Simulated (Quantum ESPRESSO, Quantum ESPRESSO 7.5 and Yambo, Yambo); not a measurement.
## TlBr (Pm-3m): G0W0 with and without spin-orbit coupling

Is the spin-orbit change of the gap of TlBr (Pm-3m) the same in DFT and in GW?

Program: Quantum ESPRESSO 7.5 and Yambo 5.3.0. Level of theory: PBE and many-body steps on it, plane waves. Results are calculated unless marked as measured.

## (1) The structure

It takes space group Pm-3m (No. 221, cubic). Conventional cell: a = 3.980 Å, b = 3.980 Å, c = 3.980 Å, α = 90.00°, β = 90.00°, γ = 90.00°. Nearest to Tl lie 8 Br at 3.45 Å. Nearest to Br lie 8 Tl at 3.45 Å. Farther neighbours and most contacts between anions are not listed.

Coordinates:

```cif
data_structure
_symmetry_space_group_name_H-M 'P 1'
_symmetry_Int_Tables_number 1
_cell_length_a 3.9800
_cell_length_b 3.9800
_cell_length_c 3.9800
_cell_angle_alpha 90.000
_cell_angle_beta 90.000
_cell_angle_gamma 90.000
_cell_volume 63.04
loop_
_atom_site_label
_atom_site_type_symbol
_atom_site_fract_x
_atom_site_fract_y
_atom_site_fract_z
_atom_site_occupancy
Tl1 Tl 0.00000 0.00000 0.00000 1
Br2 Br 0.50000 0.50000 0.50000 1
```

The cell and positions come from the Crystallography Open Database and are kept as given unless a step says otherwise. Spin-orbit coupling is left out unless a step names it.

## (2) Empty states on the mesh, 4×4×4 mesh, 175 bands

This step: Quantum ESPRESSO 7.5; DFT, PBE, plane waves, norm-conserving pseudopotentials.

The sums over transitions need many empty states on a uniform mesh; this step solves for them.

Input file pw.in:

```
&control
  calculation = 'nscf'
  prefix = 'x'
  outdir = 'o'
  pseudo_dir = 'pseudo'
/
&system
  ibrav = 0
  nat = 2
  ntyp = 2
  ecutwfc = 54.0
  nbnd = 175
  force_symmorphic = .true.
/
&electrons
  conv_thr = 1e-9
  electron_maxstep = 80
  diago_full_acc = .true.
  diago_thr_init = 5e-6
/
ATOMIC_SPECIES
  Tl 204.38 Tl.upf
  Br 79.904 Br.upf
CELL_PARAMETERS angstrom
  3.9800000000 0.0000000000 0.0000000000
  0.0000000000 3.9800000000 0.0000000000
  0.0000000000 0.0000000000 3.9800000000
ATOMIC_POSITIONS crystal
  Tl 0.0000000000 0.0000000000 0.0000000000
  Br 0.5000000000 0.5000000000 0.5000000000
K_POINTS automatic
  4 4 4 0 0 0
```

The run is started by

```
$ OMP_NUM_THREADS=1 mpirun -n 4 pw.x -nk 4 -in pw.in > pw.out
```

Output:

```text
Program PWSCF v.7.5 starts

     This program is part of the open-source Quantum ESPRESSO suite
     for quantum simulation of materials; please cite
         "P. Giannozzi et al., J. Phys.:Condens. Matter 21 395502 (2009);
         "P. Giannozzi et al., J. Phys.:Condens. Matter 29 465901 (2017);
         "P. Giannozzi et al., J. Chem. Phys. 152 154105 (2020);
     in publications or presentations arising from this work. More details at

     Atomic positions and unit cell read from directory:
     o/x.save/

     Message from routine setup:
[...]
57.7697  57.7697  58.2772  59.5565  64.6283  64.8592  65.0582  65.0582
     [... 10 further rows ...]
   103.6840 103.6840 104.0460 104.0980 104.3343 104.6527 104.6527 104.7671
   104.8996 104.9944 104.9944 105.8973 106.0354 106.3026 107.7291

          k = 0.0000 0.2500 0.2500 (  2848 PWs)   bands (ev):

     [... further k-points ...]

     highest occupied, lowest unoccupied level (ev):     5.3267    7.1899

     XML data file, pseudopotentials, collected wavefunctions

=------------------------------------------------------------------------------=
   JOB DONE.
=------------------------------------------------------------------------------=
```

Elapsed: 14 s, on 4 MPI ranks of Arm Neoverse V1, shared host; peak memory 0.36 GiB.

Numbers from this step:

```yaml
gap: 1.863 eV
k_of_the_valence_top: 0, 0, -0.5
k_of_the_conduction_bottom: 0, 0, -0.5
least_direct_gap: 1.863 eV
k_points_computed: 10
lowest_point_of_the_top_converged_band_above_the_valence_top: 100.3108 eV
```

On this mesh the gap is 1.863 eV.

The density comes from a self-consistent run that is not shown.

## (3) Conversion and set-up

This step: Yambo 5.3.0; conversion and set-up on PBE, plane waves, norm-conserving pseudopotentials.

The states are converted to the many-body program's format and the q mesh is built.

The run is started by

```
$ (cd o/x.save; p2y > p2y.log; mv SAVE ../..); yambo > setup.log
```

Output:

```text
 Yambo, version 5.3.0

 [02] CORE Variables Setup
 =========================

  [02.01] Unit cells
  ==================

  Cell kind             :  CUB
  Atoms in the cell     :  Tl  Br
  number of Tl atoms    :  1
  number of Br atoms    :  1

  List of atomic masses
  Mass of Tl    :  204.3800
  Mass of Br    :  79.90400

  List of atomic coordinates    : [cc]
  Tl1       :  0.000000  0.000000  0.000000  order 1
  Br1       :  3.760555  3.760555  3.760555  order 2

  Alat factors          :  7.521110  7.521110  7.521110 [a.u.]
  Direct lattice volume :  425.4473 [a.u.]
[...]
IBZ Q-points                                      :  10
 BZ  Q-points                                      :   64

 K/Q-points units:
 rlu = crystal or reduced units; cc = cartesian coordinates; iku = interal k-units

 Q [ 1]         [rlu]:  0.000000  0.000000  0.000000
 Q [ 2]         [rlu]:  0.000000  0.000000  0.250000
 Q [ 3]         [rlu]:  0.000000  0.000000 -0.500000
[...]
Q [ 8]         [rlu]:  0.250000  0.250000 -0.500000
 Q [ 9]         [rlu]:  0.250000 -0.500000 -0.500000
 Q [10]         [rlu]: -0.500000 -0.500000 -0.500000

  [03.01] X indexes
  =================

   [03.01.01] Sigma indexes
   ========================

 [06] Game Over & Game summary
```

## (4) Scalar-relativistic

G0W0 replaces the xc potential by the self-energy, built once from these orbitals. Only a window of levels is corrected, while the sums run over the empty bands that the input names.

This step: G0W0 on PBE, plane waves, norm-conserving pseudopotentials.

Input file gw1.in:

```
HF_and_locXC
gw0
dyson
ppa
em1d
rim_cut
RandQpts= 1000000
RandGvec= 1 RL
EXXRLvcs= 54 Ry
VXCRLvcs= 216 Ry
Chimod= "HARTREE"
% BndsRnXp
 1 | 175 |
%
NGsBlkXp= 10.5 Ry
% LongDrXp
 1 | 1 | 1 |
%
% GbndRnge
 1 | 175 |
%
DysSolver= "n"
ExtendOut
PPAPntXp= 27.21138 eV
% QPkrange
 3 | 3 | 9 | 12 |
 1 | 1 | 9 | 12 |
%
```

The run is started by

```
$ OMP_NUM_THREADS=1 mpirun -n 4 yambo -F gw1.in -J gw1 -C gw1 > gw1.log
```

Output:

```text
 Yambo, version 5.3.0

 [02] CORE Variables Setup
 =========================

  [... cell, symmetries and grids as in the set-up ...]

  [02.05] Energies & Occupations
  ==============================

  [X] === General ===
  [X] Electronic Temperature                        :  0.000000  0.000000 [eV K]
  [X] Bosonic    Temperature                        :  0.000000  0.000000 [eV K]
  [X] Finite Temperature mode                       : no
  [X] El. density                                   :  0.31723E+24 [cm-3]
  [X] Fermi Level                                   :  5.326677 [eV]

  [X] === Gaps and Widths ===
  [X] Conduction Band Min                           :  1.863174 [eV]
  [X] Valence Band Max                              :  0.000000 [eV]
  [X] Filled Bands                                  :  10
  [X] Empty Bands                                   :   11  175
  [X] Direct Gap                                    :  1.863174 [eV]
  [X] Direct Gap localized at k                     :  3
  [X] Indirect Gap                                  :  1.863174 [eV]
  [X] Indirect Gap between kpts                     :  3  3
  [X] Last valence band width                       :  1.915183 [eV]
  [X] 1st conduction band width                     :  5.157283 [eV]

 [03] Transferred momenta grid and indexing
 ==========================================

 IBZ Q-points                                      :  10
 BZ  Q-points                                      :   64

 K/Q-points units:
 rlu = crystal or reduced units; cc = cartesian coordinates; iku = interal k-units

 Q [ 1]         [rlu]:  0.000000  0.000000  0.000000
 Q [ 2]         [rlu]:  0.000000  0.000000  0.250000
 Q [ 3]         [rlu]:  0.000000  0.000000 -0.500000
 Q [ 4]         [rlu]:  0.000000  0.250000  0.250000
 Q [ 5]         [rlu]:  0.000000  0.250000 -0.500000
 Q [ 6]         [rlu]:  0.000000 -0.500000 -0.500000
 Q [ 7]         [rlu]:  0.250000  0.250000  0.250000
 Q [ 8]         [rlu]:  0.250000  0.250000 -0.500000
 Q [ 9]         [rlu]:  0.250000 -0.500000 -0.500000
 Q [10]         [rlu]: -0.500000 -0.500000 -0.500000

 [04] Coloumb potential Random Integration (RIM)
 ===============================================

  [04.01] RIM initialization
  ==========================

  * Diagonal components only detected *

  8 x (sBL volume)        :  0.072879 [a.u.]
  sBZ random points       :  1000000
  Points outside the sBZ  :   7992674
  RL volume               :  0.583034 [a.u.]
  Integrated volume       :  0.583568 [a.u.]

  [04.02] RIM integrals
  =====================

  Gamma point sphere radius             :  0.075768 [a.u.]
  Points outside the sphere             :   799758
  [Int_sBZ(q=0) 1/q^2]*(Vol_sBZ)^(-1/3) =:  7.677921
                                 should be <:  7.795600

  Summary of Coulomb integrals for non-metallic bands |Q|[au] RIM/Bare

  Q [1] 0.100000E-4 0.984904 * Q [2] 0.208852 1.050352
  Q [4] 0.295361 1.048056 * Q [7] 0.361742 1.034451
  Q [3] 0.417703 1.019613 * Q [5] 0.467007 1.017752
  Q [8] 0.511580 1.015471 * Q [6] 0.590722 1.012155
  Q [9] 0.626555 1.010963 * Q [10] 0.723483 1.008585

 [05] Dipoles
 ============

  [05.01] Setup: observables and procedures
  =========================================

 [06] Dynamic Dielectric Matrix (PPA)
 ====================================

 [WR./gw1//ndb.pp]---------------------------------------------------------------
  Brillouin Zone Q/K grids (IBZ/BZ)                :   10   64   10   64
  RL vectors                                       :   3695 [WF]
  Coulomb cutoff potential                         : none
  Electronic Temperature                           :  0.000000 [K]
  Bosonic    Temperature                           :  0.000000 [K]
  PPA    diel. fun.  energies                      : Perdew, Burke & Ernzerhof(X)+Perdew, Burke & Ernzerhof(C)
  wavefunctions                                    : Perdew, Burke & Ernzerhof(X)+Perdew, Burke & Ernzerhof(C)
  Global Gauge                                     : length
  X matrix size                                    :  257
  X band range                                     :    1  175
  X e/h energy range                               : -1.000000 -1.000000 [eV]
  X Time ordering                                  : R
  X Hxc Kernel                                     : HARTREE
  X Drude frequency                                :  0.000000  0.000000
  X poles                                          :  100.0000 [o/o]
  RL vectors in the sum                            :   3695
  [r,Vnl] included                                 : yes
  Field direction                                  :  0.577350E-5  0.577350E-5  0.577350E-5
  BZ energy Double Grid                            : no
  BZ energy DbGd points                            : 0
  BZ Q point size factor                           : -1.000000
  X Optical Averaged directions                    : none

 [07] Local Exchange-Correlation + Non-Local Fock
 ================================================

 [VXC] Plane waves :  22887
 [EXS] Plane waves :  2945

 QP @ state[ 1 ] K range:  1  1
 QP @ state[ 1 ] b range:   9  12
 QP @ state[ 2 ] K range:  3  3
 QP @ state[ 2 ] b range:   9  12

 [xc] Functional : Perdew, Burke & Ernzerhof(X)+Perdew, Burke & Ernzerhof(C)
 [xc] LIBXC used to calculate xc functional
  PP Number of Atomic Species                      :  2
  NLCC RL compoments                               :  22887
  PP Number of Atomic Species                      :  2
  NLCC RL compoments                               :  22887

 [xc] E_xc :  -9.261713 [Ha]
      E_xc :  -18.52343 [Ry]

  Local XC kind (lXC) : Perdew, Burke & Ernzerhof(X)+Perdew, Burke & Ernzerhof(C)
  Non-Local XC kind (nlXC) : Hartree-Fock

  Corrections @ K [1] :  [eV]
 <9|nlXC|9> = -16.00609  0.43689E-17 <9|lXC|9> = -12.37928 -0.47204E-16
 <10|nlXC|10> = -16.00613  0.12966E-16 <10|lXC|10> = -12.37928 -0.94408E-16
 <11|nlXC|11> = -3.671620  0.84235E-18 <11|lXC|11> = -8.095844  0.23602E-16
 <12|nlXC|12> = -3.671620  0.13907E-17 <12|lXC|12> = -8.095844  0.000000

  Corrections @ K [3] :  [eV]
 <9|nlXC|9> = -16.40701  0.62527E-17 <9|lXC|9> = -13.03932  0.14161E-15
 <10|nlXC|10> = -15.67724 -0.60820E-17 <10|lXC|10> = -13.33742  0.70806E-16
 <11|nlXC|11> = -5.861736  0.40756E-17 <11|lXC|11> = -8.630644 -0.14161E-15
 <12|nlXC|12> = -5.883077  0.59760E-18 <12|lXC|12> = -9.444452 -0.94408E-16

 [08] Dyson equation: Newton solver
 ==================================

  [08.01] G0W0 (W PPA)
  ====================

  [  GW  ] Bands range     :    1  175
  [GW/PPA] G damping       :  0.100000 [eV]

  QP @ state[ 1 ] K range:  1  1
  QP @ state[ 1 ] b range:   9  12
  QP @ state[ 2 ] K range:  3  3
  QP @ state[ 2 ] b range:   9  12

   Sc/G bands                                       :    1  175
   Sc/G damping                                     :  0.100000 ev
   Sc bands terminator                              : no
   Sx RL components                                 :  2945

   QP @ state[ 1 ] K range                          :  1  1
   QP @ state[ 1 ] b range                          :   9  12
   QP @ state[ 2 ] K range                          :  3  3
   QP @ state[ 2 ] b range                          :   9  12
   GF energies kind                                 : Perdew, Burke & Ernzerhof(X)+Perdew, Burke & Ernzerhof(C)
   GF WF`s kind                                     : Perdew, Burke & Ernzerhof(X)+Perdew, Burke & Ernzerhof(C)
   Xs energies kind                                 : Perdew, Burke & Ernzerhof(X)+Perdew, Burke & Ernzerhof(C)
   Xs WF`s kind                                     : Perdew, Burke & Ernzerhof(X)+Perdew, Burke & Ernzerhof(C)

 [11] Game Over & Game summary
```

Numbers from this step:

```yaml
g0w0_gap_on_the_points_computed: 2.844 eV
starting_gap_on_the_mesh: 1.863 eV
k_of_the_valence_top: 0, 0, -0.5
k_of_the_conduction_bottom: 0, 0, -0.5
least_direct_g0w0_gap_on_the_computed_points: 2.844 eV
z_at_the_valence_top: 0.8059
z_at_the_conduction_bottom: 0.8314
```

The gap on the mesh goes from 1.86 eV to 2.84 eV, a correction of +0.98 eV.

## (5) Empty states on the mesh, 4×4×4 mesh, 350 bands

This step: Quantum ESPRESSO 7.5; DFT, PBE with spin-orbit coupling, plane waves, norm-conserving pseudopotentials.

Edit pw.in of step 2 so:

```diff
@@ -11,4 +11,6 @@
   ecutwfc = 54.0
-  nbnd = 175
+  nbnd = 350
   force_symmorphic = .true.
+  noncolin = .true.
+  lspinorb = .true.
 /
```

The run is started by

```
$ OMP_NUM_THREADS=1 mpirun -n 4 pw.x -nk 4 -in pw.in > pw.out
```

Output:

```text
[banner, memory and clock lines left out]
Program PWSCF v.7.5 starts

     Atomic positions and unit cell read from directory:
     o/x.save/

     Message from routine setup:
     using ibrav=0 with symmetry is DISCOURAGED, use correct ibrav instead

     G-vector sticks info

     bravais-lattice index     =            0
     lattice parameter (alat)  =       7.5211  a.u.
     unit-cell volume          =     425.4473 (a.u.)^3
     number of atoms/cell      =            2
     number of atomic types    =            2
     number of electrons       =        20.00
[...]
[... 32 further rows ...]
[...]
107.0465 107.0465 107.9979 107.9979 108.0381 108.0381

          k = 0.0000 0.0000-0.5000 (  2874 PWs)   bands (ev):

[...]
36.3700  36.3700  36.5281  36.5281  36.5464  36.5464  39.3067  39.3067
     [... 32 further rows ...]
   104.7132 104.7132 104.7663 104.7663 104.9015 104.9015 104.9878 104.9878
   105.0021 105.0021 105.8937 105.8937 106.0313 106.0313

          k = 0.0000 0.2500 0.2500 (  2848 PWs)   bands (ev):

     [... further k-points ...]

     highest occupied, lowest unoccupied level (ev):     5.3645    6.6152

     XML data file, pseudopotentials, collected wavefunctions
```

Wall time 93 s (4 MPI ranks); peak memory 0.91 GiB.

Numbers from this step:

```yaml
gap: 1.251 eV
k_of_the_valence_top: 0, 0, -0.5
k_of_the_conduction_bottom: -0.5, -0.5, -0.5
least_direct_gap: 1.651 eV
k_points_computed: 10
lowest_point_of_the_top_converged_band_above_the_valence_top: 99.7240 eV
```

On this mesh the gap is 1.251 eV.

The density comes from a self-consistent run that is not shown, made with spin-orbit coupling and fully relativistic files.

## (6) Conversion and set-up

This step: Yambo 5.3.0; conversion and set-up on PBE with spin-orbit coupling, plane waves, norm-conserving pseudopotentials.

The run is started by

```
$ (cd o/x.save; p2y > p2y.log; mv SAVE ../..); yambo > setup.log
```

Output:

```text
 Yambo, version 5.3.0

 [02] CORE Variables Setup
 =========================

  [02.01] Unit cells
  ==================

  Cell kind             :  CUB
  Atoms in the cell     :  Tl  Br
  number of Tl atoms    :  1
  number of Br atoms    :  1

  List of atomic masses
  Mass of Tl    :  204.3800
  Mass of Br    :  79.90400

  List of atomic coordinates    : [cc]
  Tl1       :  0.000000  0.000000  0.000000  order 1
  Br1       :  3.760555  3.760555  3.760555  order 2

  Alat factors          :  7.521110  7.521110  7.521110 [a.u.]
  Direct lattice volume :  425.4473 [a.u.]
[...]
IBZ Q-points                                      :  10
 BZ  Q-points                                      :   64

 K/Q-points units:
 rlu = crystal or reduced units; cc = cartesian coordinates; iku = interal k-units

 Q [ 1]         [rlu]:  0.000000  0.000000  0.000000
 Q [ 2]         [rlu]:  0.000000  0.000000  0.250000
 Q [ 3]         [rlu]:  0.000000  0.000000 -0.500000
[...]
Q [ 8]         [rlu]:  0.250000  0.250000 -0.500000
 Q [ 9]         [rlu]:  0.250000 -0.500000 -0.500000
 Q [10]         [rlu]: -0.500000 -0.500000 -0.500000

  [03.01] X indexes
  =================

   [03.01.01] Sigma indexes
   ========================

 [06] Game Over & Game summary
```

[end of part 1 of 2]

[Paths, hosts, dates, memory and timing lines, banners, echoed tables and standing remarks are left out of the program output.]

[Logs are printed without paths, hosts, clocks, repeated set-up lines and the standing remarks that a program may print on its own settings, such as how far it seeks lower states.]

[Runs of the session that timed out or met a known fault of the program may be left out.]

[Hosts, paths, dates, database ids (printed as entryN), source tags and the programs' standing remarks are cut or masked in the printed files.]
